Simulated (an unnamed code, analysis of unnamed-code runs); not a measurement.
# V_Br in LiBr (Fm-3m), charge 0, part 2 of 2

Wanted: the geometry of V_Br at charge 0 in LiBr (Fm-3m), and the states that it brings. We take a cell of 32 host atoms with 1 Br taken out.

unnamed code; plane-wave PAW DFT, PBE; relaxation and single points of a defect supercell.

So far: Starting point; Relaxation, PBE.

## Step 3: Single point

Level of this step: plane-wave PAW DFT, PBE; single point of a neutral defect supercell on the structure relaxed with PBE (unnamed code).

This run also reports how far each state near the gap is spread, and the spin density at the nuclei.

Contents of q0_M1.point/input.yaml:

```yaml
crystal:
  checkpoint: "../q0_M1.relax_smeared.run"
  host: checkpoint
basis:
  ecutwfc: 420
  xc_grid: 2
hamiltonian:
  xc: pbe
kpoints:
  mp_grid: { grid: [1, 1, 1] }
magnetization:
  spin_polarized: true
  initial_magnetization: 1
  spin_locking: { lock_magnetization: hard }
scf:
  occupations: { method: fermi_dirac, width: 0.01 }
  max_iter: 80
output:
  forces: true
  eigenvalues: true
  charged_corrections:
    epsilon: 3.56
    static_epsilon: 12.63
    defect_position: [0.5, 0.5, 0.5]
  eigenstates: { localisation: true }
  populations: true
  efg: {}
  band_densities: [{ bands: [v1, v1] }, { bands: [c1, c1] }]
  write_density: true
  write_potential: true
  volumetric_format: npy
checkpoint:
  read: "../q0_M1.relax_smeared.run"
  write: "../q0_M1.point.run"
  compress: false
  write_wavefunctions: false
  write_every: 100000
```

Run with:

```
$ dft run input.yaml --threads 4 --pin off --max-ram 7536MiB --backend cpu --events-out ev --progress --plain --runs-dir out
```

Numbers of over 12 decimals in the logs are rounded to 6 here.

Output:

```text
[...]
crystal.checkpoint: the structure is that of <dir>, a `relax` run, at its step 3: its result, under pbe at a charge of 0 e; 31 atoms read, 0 with a starting moment; crystal.structure_sha256 for this input is
[...]
Crystal: 31 atoms, lattice volume = 668.729 Å³
Basis set: ecut = 420 eV, 13067 PW (Γ), exchange–correlation on 128×128×128 points (8 copies of the dense FFT grid, shifted against one another)
Bands: 108, of which v1, the nominal top of the filled ones, is band 77 counted from 1 (76 counted from 0)
Symmetry: 1 space group operations
[...]
k-points: 1
[...]
Stability of the state it starts from, as read at its close in the collinear treatment: not read negative (Ritz values of 1 − χ₀K, real part plus size of imaginary part, from 0.99 to 1.1, by its mixing steps under no symmetry); [...]
Starting moments: Σ|m| = 1 μB on 31 of 31 sites; this step starts from the density that it was given
[...]
SCF iter   1: F=—  HF=-45067.998813 eV  |F-HF|=—  |Δ(HF+E_count)|=         —  Δρ=3.51e-7 (↑3.51e-7 ↓3.42e-7)  dr2=4.78e-9  dr2_m=2.53e-11  M=1.000 μB ∫|m|=1.039 μB  β_m=0.30  ethr=9.89e-12  ⟨swp⟩=5.0  Hψ=530  notcnv=0
[...]
SCF iter   2: F=-45067.998813 eV  HF=-45067.998813 eV  |F-HF|=1.68e-9  |Δ(HF+E_count)|=  9.46e-10  Δρ=2.62e-7 (↑2.62e-7 ↓2.54e-7)  dr2=2.64e-9  dr2_m=1.44e-11  M=1.000 μB ∫|m|=1.039 μB  ethr=3.12e-12  ⟨swp⟩=6.0  Hψ=893  notcnv=0
SCF 1 converged in 2 iterations: F = -45067.998813 eV  dr2 = 2.64e-9
[...]
SCF converged after 2 iterations
[...]
Magnetization: 1.0000 μB (77.0000 up, 76.0000 down)
Absolute magnetization: 1.0416 μB (∫|ρ↑−ρ↓|, with the PAW one-centre terms)
[...]
Per-site moments (μB) at R_I (Å): [(0.00038767, 1.134581), (0.00722881, 1.135549), (0.000386758, 1.133359), [... 28 left out ...]
Free energy (F): -45067.998813 eV
[...]
Internal energy: -45067.998813 eV  (E = F + TS)
E sigma→0 (E₀):  -45067.998813 eV
Fermi energy:    5.509132 (↑ 6.082218, ↓ 3.727439) eV
[...]
--- Forces (eV/Å), atoms counted from 1 ---
  atom   1  Li     0.00086203     0.00310346    -0.00036169
  atom   2  Li     0.00013367     0.00295328    -0.00140752
  [... 3 atoms left out ...]
  atom   6  Li    -0.00504905    -0.00173655    -0.00071216
  atom   7  Li    -0.00390875    -0.00002208    -0.00248142
  [... 2 atoms left out ...]
  atom  10  Li    -0.00054041     0.00083072     0.00405736
  [... 1 atom left out ...]
  atom  12  Li    -0.00081999     0.00276136    -0.00228364
  [... 2 atoms left out ...]
  atom  15  Li     0.00135470    -0.00174891     0.00345000
  atom  16  Li    -0.00331771     0.00211726     0.00060524
  [... 6 atoms left out ...]
  atom  23  Br     0.00307378     0.00146218    -0.00142983
  atom  24  Br     0.00017421    -0.00244913    -0.00252694
  [... 3 atoms left out ...]
  atom  28  Br     0.00299685     0.00219530     0.00171789
  [... 2 atoms left out ...]
  atom  31  Br     0.00320998    -0.00057877     0.00191160
  max |Σ_I F_I| component: 4.63e-6 eV/Å
--- PAW observables at the nuclei: V_zz in 10²¹ V/m², potentials from the cell's mean, atoms counted from 1 ---
  [... 10 lines on atoms farther from the defect left out ...]
  atom   6  Li V_zz =    +0.020465   η = 0.0994   by run symmetry: allowed
            electrostatic potential = -165.301135 V   contact ρ = 94.284288 e/Å³   contact ρ_s (e/Å³): all electrons +0.077130, valence +0.072176
  atom   7  Li V_zz =    +0.020189   η = 0.0191   by run symmetry: allowed
[...]
atom  10  Li V_zz =    +0.021618   η = 0.0738   by run symmetry: allowed
[...]
atom  12  Li V_zz =    +0.020931   η = 0.0726   by run symmetry: allowed
[...]
atom  15  Li V_zz =    +0.021143   η = 0.1252   by run symmetry: allowed
[...]
atom  16  Li V_zz =    +0.021267   η = 0.0178   by run symmetry: allowed
[...]
atom  23  Br V_zz =    +1.735342   η = 0.2886   by run symmetry: allowed
[...]
atom  24  Br V_zz =    +1.739412   η = 0.3382   by run symmetry: allowed
[...]
atom  28  Br V_zz =    +1.717872   η = 0.3275   by run symmetry: allowed
[...]
atom  31  Br V_zz =    +1.706545   η = 0.3428   by run symmetry: allowed
[...]
--- Band table (eV) ---
[...]
--- Löwdin populations: 31 sites ---
  site symbol       q [e]    m [muB]
     0     Li      2.3921     0.0017
     1     Li      2.3912     0.0038
  [... 3 atoms left out ...]
     5     Li      2.4521     0.1021
     6     Li      2.4523     0.1024
  [... 2 atoms left out ...]
     9     Li      2.4523     0.1024
  [... 1 atom left out ...]
    11     Li      2.4518     0.1015
  [... 2 atoms left out ...]
    14     Li      2.4514     0.1009
    15     Li      2.4519     0.1019
  [... 6 atoms left out ...]
    22     Br      7.5483     0.0115
    23     Br      7.5483     0.0115
  [... 3 atoms left out ...]
    27     Br      7.5484     0.0115
  [... 2 atoms left out ...]
    30     Br      7.5485     0.0115
  spilling = 0.007315 (of n_electrons = 153.000000)
--- Band densities, each state counted as filled ---
  window                                       electrons  max residual (eV)  cut levels
  bands: [v1, v1]                    1.000000 + 1.000000             2.2e-4           0
  bands: [c1, c1]                    1.000000 + 1.000000             1.7e-4           0
```

Run time: 4.3 s. Hardware: 4 threads of Intel Xeon 6975P-C (Granite Rapids), shared host; peak memory 0.85 GiB.

From eigenstates.tsv, first k-point; energies on the run's zero. The participation number counts the atoms that a state is spread over, of 31; bands count from 0.

```csv
spin,band,energy (eV),occupation,participation,largest share on,share
down,70,1.353,1.00,7.5,Br22,0.19
down,71,1.362,1.00,12.7,Br20,0.10
down,72,1.362,1.00,12.8,Br31,0.12
down,73,1.566,1.00,16.4,Br25,0.09
down,74,1.567,1.00,16.4,Br17,0.09
down,75,1.568,1.00,16.3,Br19,0.09
down,76,5.877,0.00,17.0,Li7,0.09
down,77,7.244,0.00,21.9,Li1,0.07
down,78,7.958,0.00,21.4,Li3,0.09
down,79,7.993,0.00,15.6,Li8,0.11
down,80,7.993,0.00,15.4,Li13,0.12
up,71,1.351,1.00,12.8,Br30,0.10
up,72,1.351,1.00,12.8,Br31,0.12
up,73,1.561,1.00,16.4,Br25,0.09
up,74,1.562,1.00,16.3,Br17,0.09
up,75,1.563,1.00,16.2,Br19,0.09
up,76,5.141,1.00,11.7,Li7,0.12
up,77,7.023,0.00,26.3,Li1,0.06
up,78,7.935,0.00,19.4,Li3,0.10
up,79,7.948,0.00,15.9,Li7,0.14
up,80,7.954,0.00,16.0,Li16,0.14
up,81,7.955,0.00,17.4,Li12,0.15
```

Under PBE at the zone centre alone, the highest filled state is spin up, spread over 12 of 31 atoms, and the lowest empty one, 0.74 eV above it, is spin down, spread over 17 of 31 atoms.

Valence electrons by atom (Löwdin), nearest atoms first, with the excess over far atoms of the same element, which can also hold differences between inequivalent host sites (the log counts sites from 0):

```csv
atom,distance from the centre (Å),electrons,excess
Li12,2.78,2.452,0.060
Li6,2.78,2.452,0.061
Li7,2.78,2.452,0.061
Li16,2.78,2.452,0.060
Li10,2.79,2.452,0.061
Li15,2.79,2.451,0.060
Br23,3.86,7.548,-0.006
Br28,3.86,7.548,-0.006
```

The atoms' spheres hold 0.23 of the 1 μB, none over 0.03 μB.

Isotropic hyperfine couplings from the contact spin densities (Fermi contact term with core polarisation, no dipolar part), the largest:

```csv
atom,isotope,distance from the centre (Å),contact spin density (e/Å³),A (MHz)
Br18,79Br,3.87,1.24,206.5
Br30,79Br,3.87,1.24,206.4
Br21,79Br,3.87,1.24,206.3
Br23,79Br,3.86,1.24,206.1
Br29,79Br,3.87,1.24,206.0
Br24,79Br,3.86,1.24,205.9
Br27,79Br,3.87,1.24,205.9
Br22,79Br,3.87,1.24,205.8
Br28,79Br,3.86,1.23,205.6
Br31,79Br,3.86,1.23,205.2
```

Spin density in the ac plane at fractional y = 0.500, through the centre, with atoms of Li and Br within 0.45 Å of it.

Ten even steps from '0' (-0.11 × 1e-2 e/Å³) to '9' (2.75 × 1e-2 e/Å³), each cell a mean:
```
000000000000000000000000000
000000000000000000000000000
000000000000000000000000000
000000000000000000000000000
000000001100000000000100000
000000001100011112112100000
000000011001123333321000000
000001110012345555431100000
000000000134567777542100000
000000001346788887542100000
000000012467899987532100000
000000123578999986531000000
000000124679999976421000000
000000124688998864310000000
000000135678877643100000000
000000124666665431000100000
000000023444433210011100000
000000111222221100110000000
000001210111110000100000000
000000000000000000000000000
000000000000000000000000000
000000000000000000000000000
000000000000000000000000000
000000000000000000000000000
```
Columns run along a (9.5 Å), rows up along c (9.5 Å). Atoms in or near the plane, at fractional coordinates: Li at (0.00, 0.50), Li at (0.25, 0.25), Li at (0.50, 0.00), Li at (0.75, 0.75), Br at (0.00, 0.00), Br at (0.25, 0.75), Br at (0.75, 0.25).

Valence density in the ac plane at fractional y = 0.500, through the centre, with atoms of Li and Br within 0.45 Å of it. It is the smooth field of the valence electrons, not physical close to the nuclei.

Values in e/Å³, 13 rows by 16 columns, each cell a mean:
```
0.9 0.6 0.1 0.0 0.0 0.1 0.1 1.3 1.5 0.0 0.0 0.0 0.0 0.1 0.7 1.0
0.3 0.1 0.1 0.2 0.4 0.4 0.1 0.0 0.0 0.0 0.0 0.0 0.0 0.1 0.3 0.5
0.0 0.1 0.3 0.9 0.9 0.9 0.2 0.0 0.0 0.0 0.0 0.6 2.6 0.2 0.1 0.1
0.0 0.1 0.7 0.9 0.7 0.8 0.1 0.0 0.0 0.0 0.0 1.8 3.0 0.1 0.0 0.0
0.0 0.1 0.4 0.7 0.5 0.2 0.0 0.0 0.0 0.0 0.0 0.0 0.0 0.0 0.0 0.0
1.0 0.1 0.1 0.1 0.1 0.0 0.0 0.0 0.0 0.0 0.0 0.0 0.0 0.0 0.0 0.2
4.3 0.1 0.0 0.0 0.0 0.0 0.0 0.0 0.0 0.0 0.0 0.0 0.0 0.0 0.0 2.4
0.1 0.0 0.0 0.0 0.0 0.0 0.0 0.0 0.0 0.0 0.0 0.1 0.2 0.2 0.1 0.2
0.0 0.0 0.0 0.1 0.2 0.0 0.0 0.0 0.0 0.0 0.2 0.6 0.9 0.7 0.2 0.0
0.0 0.0 0.0 2.3 4.4 0.1 0.0 0.0 0.0 0.1 0.6 0.8 0.6 0.9 0.2 0.0
0.1 0.1 0.1 0.7 0.5 0.0 0.0 0.0 0.0 0.1 0.6 1.0 0.9 0.4 0.1 0.0
0.7 0.5 0.2 0.0 0.0 0.0 0.0 0.0 0.1 0.1 0.2 0.3 0.2 0.1 0.1 0.4
0.7 1.0 0.2 0.0 0.0 0.0 0.0 1.4 3.9 0.2 0.0 0.0 0.0 0.1 0.4 0.9
```
Columns run along a (9.5 Å), rows up along c (9.5 Å). Atoms in or near the plane, at fractional coordinates: Li at (0.00, 0.50), Li at (0.25, 0.25), Li at (0.50, 0.00), Li at (0.75, 0.75), Br at (0.00, 0.00), Br at (0.25, 0.75), Br at (0.75, 0.25).

Electrostatic potential energy in the ac plane at fractional y = 0.500, through the centre, with atoms of Li and Br within 0.45 Å of it. With pseudopotentials it is smooth inside the atoms' cores, unlike the true potential.

Ten even steps from '0' (-61 eV) to '9' (8 eV), each cell a mean:
```
017999999998645899999999710
379999999998778999999999842
999999999999999999999999988
999999866899999999998889999
999996201699999999976679999
999971000599999999853479999
999960002899999999754689999
999973237999999999878899999
999998899999999999999999999
889999999999999999999999999
668999999999999999999999987
358999999999999999999999975
578999999999999999999999975
889999999999999999999999987
999999999999999999999999999
999999988999999999986679999
999998767899999999730038999
999996446899999998300038999
999986457999999998200069999
999997789999999998523699999
999999999999999999888999999
668999999999998899999999998
004899999999866789999999972
004899999998634689999999830
```
Columns run along a (9.5 Å; values clipped at the 3rd and 97th percentile), rows up along c (9.5 Å). Atoms in or near the plane, at fractional coordinates: Li at (0.00, 0.50), Li at (0.25, 0.25), Li at (0.50, 0.00), Li at (0.75, 0.75), Br at (0.00, 0.00), Br at (0.25, 0.75), Br at (0.75, 0.25).

From the caveats of place-levels on the PBE run of this state at the zone centre alone, each cut to its opening words:

- charge 0 (1 μB): its only k-point is the zone centre, where a defect's energies can be off by tenths of an eV or more

## Step 4: Results

```yaml
charge: 0
total_moment: 1.00 μB, locked in the input
energy_gained_in_the_first_finished_relaxation_of_this_state_as_set_up: 0.08 eV, from the randomly displaced start
largest_displacement_from_the_ideal_sites: 0.04 Å
atoms_nearest_to_the_centre: Li 2.78, Li 2.78, Li 2.78, Li 2.78, Li 2.79, Li 2.79 Å
highest_filled_state_at_the_first_k_point: spin up, spread over 12 of 31 atoms
lowest_empty_state_at_the_first_k_point: 0.74 eV above it, spin down, spread over 17 of 31 atoms
largest_contact_hyperfine_coupling: 206 MHz (79Br, Br18)
```

**Reading.** At charge 0 the cell relaxes by 0.08 eV from its start (a figure that depends in part on that start) in its first finished relaxation; after the last one (PBE) atoms stand up to 0.04 Å from the ideal sites; at the first k-point the highest filled state is spread over 12 of 31 atoms and the lowest empty one lies 0.74 eV above it. place-levels (PBE) holds charge 0 at 1 μB, and puts (+1/0) at 3.77 eV above the valence top, with a gap of 4.91 eV. The energy fell by 0.079 eV from the randomly displaced start; against the sites as typed, Li15 ends farthest off, by 0.04 Å, once the mean shift is taken out. What this leaves open: sampling at the zone centre alone can move energies of charged and open-shell states by tenths of an eV or more in cells of this size; PBE makes the gap too small and tends to spread out bound carriers.

[Logs are printed without paths, hosts, clocks, repeated set-up lines and the standing remarks that a program may print on its own settings, such as how far it seeks lower states.]

[Hosts, paths, dates, database ids (printed as entryN), source tags and the programs' standing remarks are cut or masked in the printed files.]

[A defect's name tells the site on which it was built; relaxed atoms can leave that site.]

[For some hosts the program warned that the k-mesh of the response run may be too coarse for force constants and the static dielectric constant; such warnings are not shown here.]
